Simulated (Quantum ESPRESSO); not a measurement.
# The (110) face of bcc K (4-atom slab): surface electronic structure

Wanted: the bands by layer, the work function or ionisation potential, and valence spectra of the (110) face of bcc K (4-atom slab).

Program: Quantum ESPRESSO 7.5. Level of theory: DFT, PBE, plane waves, ultrasoft GBRV pseudopotentials, scalar-relativistic. Results are calculated unless marked as measured.

Report form: the programs' logs are mostly left out.

The database entry behind the starting cell lists a temperature near 5 K, so it need not match the best structure at ambient conditions.

## 1. Starting point

The structure is cubic, space group Im-3m (No. 229). The conventional cell has a = 5.225 Å, b = 5.225 Å, c = 5.225 Å, α = 90.00°, β = 90.00°, γ = 90.00°. K has 8 K at 4.52 Å nearest.

## 2. The crystal that the slab is cut from: self-consistent run

The crystal itself, as given and without relaxation, is the reference for what the surface changes.

scf.in reads:

```
&control
  calculation = 'scf'
  prefix = 'pes'
  outdir = './tmp'
  pseudo_dir = './pp'
  tprnfor = .true.
  tstress = .true.
/
&system
  ibrav = 0
  nat = 1
  ntyp = 1
  ecutwfc = 40.0
  ecutrho = 200.0
  occupations = 'smearing'
  nbnd = 17
  smearing = 'fd'
  degauss = 0.00367
/
&electrons
  conv_thr = 6e-09
  mixing_beta = 0.5
  electron_maxstep = 120
/
ATOMIC_SPECIES
K 39.0983 k_pbe_v1.4.uspp.F.UPF
CELL_PARAMETERS angstrom
 -2.612500000 2.612500000 2.612500000
 2.612500000 -2.612500000 2.612500000
 2.612500000 2.612500000 -2.612500000
ATOMIC_POSITIONS crystal
K 0.000000000 0.000000000 0.000000000
K_POINTS automatic
12 12 12 0 0 0
```

On the command line:

```bash
> OMP_NUM_THREADS=1 mpirun -n 4 pw.x -nk 4 -in scf.in > scf.out
```

Elapsed: 6 s, on 4 MPI ranks of Intel Xeon 6975P-C (Granite Rapids), shared host; 23 s of CPU time.

Numbers from this step:

```
free energy  : -775.3637 eV
Fermi energy : 1.908 eV
pressure     : -0.437 GPa
```

The run ends at a pressure of -0.44 GPa.

## 3. The crystal that the slab is cut from: levels for the DOS

The levels for the density of states are solved on the fixed potential, without another SCF cycle.

nscf.in, as its differences from scf.in of step 2:

```diff
@@ -1,3 +1,3 @@
 &control
-  calculation = 'scf'
+  calculation = 'nscf'
   prefix = 'pes'
@@ -5,4 +5,3 @@
   pseudo_dir = './pp'
-  tprnfor = .true.
-  tstress = .true.
+  verbosity = 'high'
 /
@@ -23,2 +22,3 @@
   electron_maxstep = 120
+  diago_full_acc = .true.
 /
@@ -33,2 +33,2 @@
 K_POINTS automatic
-12 12 12 0 0 0
+14 14 14 0 0 0
```

On the command line:

```bash
> OMP_NUM_THREADS=1 mpirun -n 4 pw.x -nk 4 -in nscf.in > nscf.out
```

It took 9.3 s on 4 MPI ranks; 36 s of CPU time.

Numbers from this step:

| Property | Result |
| --- | --- |
| Fermi energy | 1.916 eV |

## 4. Projected DOS and spectra

projwfc.x splits the states by atom and shell, which the spectra need, since each shell has its own cross section.

projwfc.in reads:

```
&projwfc
  prefix = 'pes'
  outdir = './tmp'
  filpdos = 'pes'
  ngauss = 0
  degauss = 0.00735
  DeltaE = 0.05
  Emin = -28.08
  Emax = 13.92
/
```

On the command line:

```bash
> OMP_NUM_THREADS=1 mpirun -n 4 projwfc.x -nk 4 -in projwfc.in > projwfc.out
```

Wall time 1.3 s (4 MPI ranks).

This step gave:

```
zero of energy                                 : Fermi level
share of occupied states in no projected shell : 0.0015 of the occupied states in the window
DOS at the Fermi level                         : 0.7936 states/eV/cell
```

Simulated valence spectra by photon energy, shown to 13 eV, since a deeper line would dwarf them at some energies; the 100 % can be that line's tail at the edge; this run's widths, added to any smearing of the DOS itself: Gaussian 0.3 eV, Lorentzian 0.1 eV. Table of intensity by binding energy, zero at the Fermi level; values in % of the maximum within 13 eV:

| binding energy (eV) | 21.2 eV | 40.8 eV | 250 eV | 1486.7 eV | 8047.8 eV |
| --- | --- | --- | --- | --- | --- |
| -1.0 | 1.12 | 1.90 | 2.93 | 2.13 | 1.42 |
| -0.5 | 3.12 | 3.92 | 5.00 | 4.16 | 3.37 |
| 0.0 | 60.2 | 59.8 | 61.4 | 59.4 | 57.0 |
| 0.5 | 99.6 | 99.6 | 98.6 | 99.5 | 99.0 |
| 1.0 | 87.1 | 88.7 | 84.1 | 89.7 | 93.3 |
| 1.5 | 69.8 | 73.1 | 65.3 | 75.1 | 82.4 |
| 2.0 | 38.7 | 42.2 | 35.7 | 44.2 | 50.7 |
| 2.5 | 3.35 | 4.78 | 5.86 | 5.28 | 4.70 |
| 3.0 | 0.952 | 2.35 | 4.07 | 2.78 | 1.62 |
| 3.5 | 0.533 | 2.03 | 3.96 | 2.48 | 1.16 |
| 4.0 | 0.349 | 1.97 | 4.11 | 2.46 | 0.993 |
| 4.5 | 0.249 | 2.01 | 4.36 | 2.54 | 0.933 |
| 5.0 | 0.187 | 2.12 | 4.71 | 2.70 | 0.927 |
| 5.5 | 0.146 | 2.28 | 5.13 | 2.91 | 0.954 |
| 6.0 | 0.118 | 2.47 | 5.64 | 3.18 | 1.01 |
| 6.5 | 0.0968 | 2.72 | 6.25 | 3.51 | 1.08 |
| 7.0 | 0.0811 | 3.02 | 6.97 | 3.90 | 1.18 |
| 7.5 | 0.0689 | 3.38 | 7.84 | 4.37 | 1.31 |
| 8.0 | 0.0593 | 3.82 | 8.89 | 4.95 | 1.47 |
| 8.5 | 0.0516 | 4.36 | 10.2 | 5.65 | 1.66 |
| 9.0 | 0.0453 | 5.04 | 11.8 | 6.53 | 1.91 |
| 9.5 | 0.0401 | 5.89 | 13.8 | 7.64 | 2.22 |
| 10.0 | 0.0358 | 6.98 | 16.3 | 9.06 | 2.62 |
| 10.5 | 0.0321 | 8.41 | 19.7 | 10.9 | 3.15 |
| 11.0 | 0.0290 | 10.3 | 24.2 | 13.4 | 3.87 |
| 11.5 | - | 13.0 | 30.6 | 16.9 | 4.87 |
| 12.0 | - | 16.9 | 39.7 | 22.0 | 6.31 |
| 12.5 | - | 22.9 | 53.7 | 29.7 | 8.53 |

The spectra weight each projected shell by its atomic cross section (Dirac–Hartree–Slater) and angular factor, for linear light with the analyser at 54.7° from the polarisation. Broadening, on top of any smearing of the DOS itself: a Gaussian of 0.3 eV and a Lorentzian of 0.1 eV plus 0 times the binding energy (full widths), Fermi edge at 77 K. Curves are cut 10 eV under the photon energy, above any shell that the free atom's threshold puts out of reach, or at the lower edge of the window: 11.2 eV at 21.2 eV, 17.4 eV at 40.8 eV, 17.4 eV at 250 eV, 17.4 eV at 1486.7 eV and 17.4 eV at 8047.8 eV. Dipole terms alone, which is rough above 3 keV; no background, satellites or final-state effects.

Share of each shell in the spectrum's area (%), by photon energy:

| shell | 21.2 eV | 40.8 eV | 250 eV | 1486.7 eV | 8047.8 eV |
| --- | --- | --- | --- | --- | --- |
| K 4s | 70.8 | 1.0 | 0.3 | 0.8 | 3.6 |
| K 3p | 0.0 | 98.6 | 99.4 | 98.9 | 96.2 |
| K 4p | 29.2 | 0.4 | 0.2 | 0.2 | 0.2 |

Cross sections used, in Mb an electron:

```csv
shell,21.2 eV,40.8 eV,250 eV,1486.7 eV,8047.8 eV
K 4s,0.052,0.026,0.0026,9.0e-5,1.6e-6
K 3p,-,0.19,0.060,8.2e-4,3.4e-6
K 4p,0.019,0.0069,0.0014,1.9e-5,8.1e-8
```

At the Fermi level the DOS is 0.79 states/eV a cell, and on the broadened curves K 4p holds 63 % of the total there.

## 5. Relaxing the atoms

System of this step: K. The cell holds 4 atoms: 4 K. Cell: a = 4.525 Å, b = 7.389 Å, c = 24.084 Å, α = 90.0°, β = 90.0°, γ = 144.7°. It derives from K. How the cell was made: stoichiometric; both faces alike. Regions: L1, 1 atom (1 K); L2, 1 atom (1 K); L3, 1 atom (1 K); rest, 1 atom (1 K). Vacuum lies along c.

The cut or typed positions aren't at rest, and spectra shift with geometry, so the relaxation comes first. 2 atoms are held to stand for the bulk.

relax.in reads:

```
&control
  calculation = 'relax'
  prefix = 'pes'
  outdir = './tmp'
  pseudo_dir = './pp'
  tprnfor = .true.
  nstep = 45
  forc_conv_thr = 0.00117
/
&system
  ibrav = 0
  nat = 4
  ntyp = 1
  ecutwfc = 40.0
  ecutrho = 200.0
  occupations = 'smearing'
  nbnd = 26
  smearing = 'fd'
  degauss = 0.00367
/
&electrons
  conv_thr = 2.4e-08
  mixing_beta = 0.3
  electron_maxstep = 120
  mixing_mode = 'local-TF'
/
&ions
/
ATOMIC_SPECIES
K 39.0983 k_pbe_v1.4.uspp.F.UPF
CELL_PARAMETERS angstrom
 4.524982735 0.000000000 0.000000000
 -6.033310313 4.266194635 0.000000000
 0.000000000 0.000000000 24.083898795
ATOMIC_POSITIONS crystal
K 1.000000000 1.000000000 0.730110143
K 1.000000000 0.500000000 0.576703381 0 0 0
K 1.000000000 1.000000000 0.423296619 0 0 0
K 1.000000000 0.500000000 0.269889857
K_POINTS automatic
12 12 1 0 0 0
```

On the command line:

```bash
> OMP_NUM_THREADS=1 mpirun -n 4 pw.x -nk 4 -in relax.in > relax.out
```

Elapsed: 4.8 min, on 4 MPI ranks.

No atom moved by 0.005 Å in the relaxation.

This step gave:

```
free energy  : -3101.1982 eV
Fermi energy : 0.3155 eV
```

## 6. Self-consistent run

The self-consistent run comes first.

scf.in reads:

```
&control
  calculation = 'scf'
  prefix = 'pes'
  outdir = './tmp'
  pseudo_dir = './pp'
  tprnfor = .true.
/
&system
  ibrav = 0
  nat = 4
  ntyp = 1
  ecutwfc = 40.0
  ecutrho = 200.0
  occupations = 'smearing'
  nbnd = 34
  smearing = 'fd'
  degauss = 0.00367
/
&electrons
  conv_thr = 2.4e-08
  mixing_beta = 0.3
  electron_maxstep = 120
  mixing_mode = 'local-TF'
/
ATOMIC_SPECIES
K 39.0983 k_pbe_v1.4.uspp.F.UPF
CELL_PARAMETERS angstrom
 4.524982670 0.000000000 0.000000000
 -6.033308710 4.266194380 0.000000000
 0.000000000 0.000000000 24.083898970
ATOMIC_POSITIONS crystal
K 0.999999700 1.000000000 0.730110120
K 0.999999800 0.500000000 0.576703360
K 0.999999700 1.000000000 0.423296620
K 0.999999800 0.500000000 0.269889860
K_POINTS automatic
14 14 1 0 0 0
```

On the command line:

```bash
> OMP_NUM_THREADS=1 mpirun -n 4 pw.x -nk 4 -in scf.in > scf.out
```

It took 5.2 min on 4 MPI ranks.

This step gave:

```
free energy  : -3101.1983 eV
Fermi energy : 0.3210 eV
```

## 7. Planar potential and vacuum level

pp.x writes the bare plus Hartree potential and average.x takes its planar mean, whose flat part in the vacuum is the vacuum level.

pp.in reads:

```
&inputpp
  prefix = 'pes'
  outdir = './tmp'
  filplot = 'v.dat'
  plot_num = 11
/
```

average.in reads:

```
1
v.dat
1.0
400
3
3.779
```

On the command line:

```bash
> OMP_NUM_THREADS=1 pp.x -in pp.in > pp.out
> OMP_NUM_THREADS=1 average.x < average.in > average.out
```

It took 3.6 s on 1 MPI rank.

This step gave:

- work function, upper face: 2.396 eV
- work function, lower face: 2.396 eV

From the Fermi level. The planar mean, electrostatic potential by z:

| z (Å) | planar mean, electrostatic potential (eV) |
| --- | --- |
| 0.0 | 2.40 |
| 0.5 | 2.40 |
| 1.0 | 2.39 |
| 1.5 | 2.39 |
| 2.0 | 2.39 |
| 2.5 | 2.37 |
| 3.0 | 2.34 |
| 3.5 | 2.28 |
| 4.0 | 2.14 |
| 4.5 | 1.86 |
| 5.0 | 1.33 |
| 5.5 | 0.218 |
| 6.0 | -3.36 |
| 6.5 | -7.92 |
| 7.0 | -3.15 |
| 7.5 | 0.590 |
| 8.0 | 1.66 |
| 8.5 | 1.79 |
| 9.0 | 1.11 |
| 9.5 | -1.10 |
| 10.0 | -6.88 |
| 10.5 | -5.65 |
| 11.0 | -0.308 |
| 11.5 | 1.36 |
| 12.0 | 1.83 |
| 12.5 | 1.50 |
| 13.0 | 0.127 |
| 13.5 | -4.57 |
| 14.0 | -7.49 |
| 14.5 | -1.88 |
| 15.0 | 0.896 |
| 15.5 | 1.74 |
| 16.0 | 1.74 |
| 16.5 | 0.865 |
| 17.0 | -2.15 |
| 17.5 | -7.70 |
| 18.0 | -4.42 |
| 18.5 | -0.0933 |
| 19.0 | 1.19 |
| 19.5 | 1.80 |
| 20.0 | 2.11 |
| 20.5 | 2.26 |
| 21.0 | 2.34 |
| 21.5 | 2.37 |
| 22.0 | 2.39 |
| 22.5 | 2.39 |
| 23.0 | 2.39 |
| 23.5 | 2.40 |
| 24.0 | 2.40 |

## 8. Projected DOS and spectra

projwfc.in reads:

```
&projwfc
  prefix = 'pes'
  outdir = './tmp'
  filpdos = 'pes'
  ngauss = 0
  degauss = 0.01102
  DeltaE = 0.05
  Emin = -29.68
  Emax = 12.32
/
```

On the command line:

```bash
> OMP_NUM_THREADS=1 mpirun -n 4 projwfc.x -in projwfc.in > projwfc.out
```

Wall time 2.9 s (4 MPI ranks); 11 s of CPU time.

Numbers from this step:

| Quantity | Value |
| --- | --- |
| share of occupied states in no projected shell | 0.0016 of the occupied states in the window |
| DOS at the Fermi level | 3.323 states/eV/cell |

The DOS has structure finer than the step of the table below, so its rows give means over 1 eV, whole bins alone (the curve runs from -17.8 to 3.62 eV). Peaks (eV: height): total -15.7: 56.5, 3.2: 10.7; K 4p 1.5: 4.91; K 4s -1.0: 1.16, -0.1: 1.30, 2.5: 0.967; K 3p -15.7: 55.9.

The DOS by E, zero at the Fermi level; means over each step; values in states/eV/cell:

| E (eV) | total | K 4p | K 4s | K 3p |
| --- | --- | --- | --- | --- |
| -17 | 0 | 0 | 0 | 0 |
| -16 | 20.8 | 0.187 | 0.0232 | 20.6 |
| -15 | 3.22 | 0.0345 | 0.00383 | 3.18 |
| -14 | 0 | 0 | 0 | 0 |
| -13 | 0 | 0 | 0 | 0 |
| -12 | 0 | 0 | 0 | 0 |
| -11 | 0 | 0 | 0 | 0 |
| -10 | 0 | 0 | 0 | 0 |
| -9 | 0 | 0 | 0 | 0 |
| -8 | 0 | 0 | 0 | 0 |
| -7 | 0 | 0 | 0 | 0 |
| -6 | 0 | 0 | 0 | 0 |
| -5 | 0 | 0 | 0 | 0 |
| -4 | 0 | 0 | 0 | 0 |
| -3 | 0 | 0 | 2.3e-6 | 0 |
| -2 | 0.550 | 0.144 | 0.405 | 0 |
| -1 | 1.98 | 0.978 | 0.990 | 0 |
| 0 | 3.21 | 1.97 | 1.16 | 0 |
| 1 | 5.32 | 3.97 | 0.870 | 0 |
| 2 | 6.82 | 3.96 | 0.845 | 0 |
| 3 | 8.88 | 2.95 | 0.821 | 0 |

Simulated valence spectra by photon energy, shown to 13 eV, since a deeper line would dwarf them at some energies; the 100 % can be that line's tail at the edge; this run's widths, added to any smearing of the DOS itself: Gaussian 0.2 eV, Lorentzian 0.2 eV plus 0.03 an eV of depth. Table of intensity by binding energy, zero at the Fermi level; values in % of the maximum within 13 eV:

```
binding energy (eV)  21.2 eV  100 eV  1253.6 eV  1486.7 eV  8047.8 eV
               -1.0     2.50    3.71       3.90       4.05       3.52
               -0.5     6.46    5.28       5.91       6.30       7.52
                0.0     61.9    25.3       31.8       35.5       61.9
                0.5     98.5    37.7       48.8       54.8       99.0
                1.0     90.4    33.7       45.7       51.6       96.4
                1.5     66.1    24.4       35.9       40.7       78.8
                2.0     27.6    12.0       18.6       21.0       39.5
                2.5     4.93    6.01       6.87       7.26       7.84
                3.0     2.00    5.53       5.71       5.85       4.06
                3.5     1.16    5.68       5.68       5.76       3.17
                4.0    0.774    6.02       5.94       5.98       2.86
                4.5    0.556    6.48       6.34       6.37       2.79
                5.0    0.421    7.03       6.85       6.87       2.84
                5.5    0.330    7.69       7.48       7.49       2.97
                6.0    0.266    8.47       8.22       8.22       3.18
                6.5    0.219    9.38       9.10       9.10       3.45
                7.0    0.184    10.5       10.1       10.1       3.78
                7.5    0.156    11.7       11.4       11.4       4.20
                8.0    0.135    13.3       12.9       12.9       4.72
                8.5    0.117    15.2       14.7       14.7       5.36
                9.0    0.103    17.5       17.0       17.0       6.15
                9.5   0.0912    20.4       19.8       19.8       7.16
               10.0   0.0814    24.0       23.4       23.4       8.44
               10.5   0.0730    28.8       28.1       28.1       10.1
               11.0   0.0659    35.1       34.4       34.4       12.4
               11.5        -    43.8       43.1       43.0       15.5
               12.0        -    56.1       55.4       55.4       19.9
               12.5        -    74.5       74.0       74.0       26.6
```

Maxima picked by a test of local sharpness, so broad peaks and shoulders can be missing; peaks within 0.45 eV of a curve's cut are left out. Valence peaks, by row:

| photon energy (eV) | binding energy (eV) | height (% of the maximum within 13 eV) | main shell | its share (%) |
| --- | --- | --- | --- | --- |
| 21.2 | 0.601 | 98.8 | K 4s | 80.24 |
| 21.2 | 0.251 | 100 | K 4s | 76.54 |
| 100 | 15.75 | 6136 | K 3p | 99.97 |
| 100 | 0.251 | 38.87 | K 4s | 58.22 |
| 1254 | 15.7 | 5668 | K 3p | 99.96 |
| 1254 | 0.251 | 49.32 | K 4s | 73.93 |
| 1487 | 15.7 | 5653 | K 3p | 99.96 |
| 1487 | 0.601 | 54.98 | K 4s | 78.76 |
| 1487 | 0.251 | 55.29 | K 4s | 76.79 |
| 8048 | 15.7 | 2006 | K 3p | 99.87 |
| 8048 | 0.651 | 100 | K 4s | 95.84 |
| 8048 | 0.301 | 99.23 | K 4s | 95.41 |

Sums over each group's atoms; left-over states aren't shared out by site. Site centres, by row:

| group | element | shell | occupied states | centre of occupied part (eV) | centre up to the window's top (eV) |
| --- | --- | --- | --- | --- | --- |
| layer 1 | K | 4s | 0.5329 | -1.05 | 0.6432 |
| layer 1 | K | 3p | 5.952 | -15.79 | -15.79 |
| layer 1 | K | 4p | 0.4953 | -2.036 | 1.309 |
| layer 2 | K | 4s | 0.4647 | -1.209 | 0.6607 |
| layer 2 | K | 3p | 5.929 | -15.58 | -15.58 |
| layer 2 | K | 4p | 0.6061 | -2.288 | 1.121 |
| layer 3 | K | 4s | 0.4647 | -1.209 | 0.6607 |
| layer 3 | K | 3p | 5.929 | -15.58 | -15.58 |
| layer 3 | K | 4p | 0.6061 | -2.288 | 1.121 |
| other layers | K | 4s | 0.5329 | -1.05 | 0.6432 |
| other layers | K | 3p | 5.952 | -15.79 | -15.79 |
| other layers | K | 4p | 0.4953 | -2.036 | 1.309 |

Recipe: projected DOS times atomic cross section and asymmetry factor (linear light, 10° from the polarisation), occupied states only, Fermi edge at 300 K, a Lorentzian width of 0.2 eV growing by 0.03 eV per eV of binding energy, and a resolution of 0.2 eV. Each atom is damped by exp[−depth/(λ cos θ)], θ = 75° from the normal, λ from the universal curve. Curves are cut 10 eV under the photon energy, above any shell that the free atom's threshold puts out of reach, or at the lower edge of the window: 11.2 eV at 21.2 eV, 17.8 eV at 100 eV, 17.8 eV at 1253.6 eV, 17.8 eV at 1486.7 eV and 17.8 eV at 8047.8 eV. Matrix elements of the solid and inelastic losses aren't modelled, nor non-dipole terms, which matter above 3 keV.

How the area divides among the shells (%):

```csv
shell,21.2 eV,100 eV,1253.6 eV,1486.7 eV,8047.8 eV
K 4s,82.8,0.6,1.0,1.2,7.2
K 3p,0.0,99.1,98.7,98.6,92.6
K 4p,17.2,0.3,0.2,0.2,0.2
```

At the Fermi level the DOS is 3.32 states/eV a cell, and on the broadened curves K 4p holds 61 % of the total there.

(Part 1 of 2 ends here.)

[Logs are printed without paths, hosts, clocks, repeated set-up lines and the standing remarks that a program may print on its own settings, such as how far it seeks lower states.]

[Hosts, paths, dates, database ids (printed as entryN), source tags and the programs' standing remarks are cut or masked in the printed files.]

[Maps of the electrostatic potential energy from the unnamed code leave out the sawtooth potential of an applied field or a dipole correction, so their vacuum need not be flat; work functions include it.]
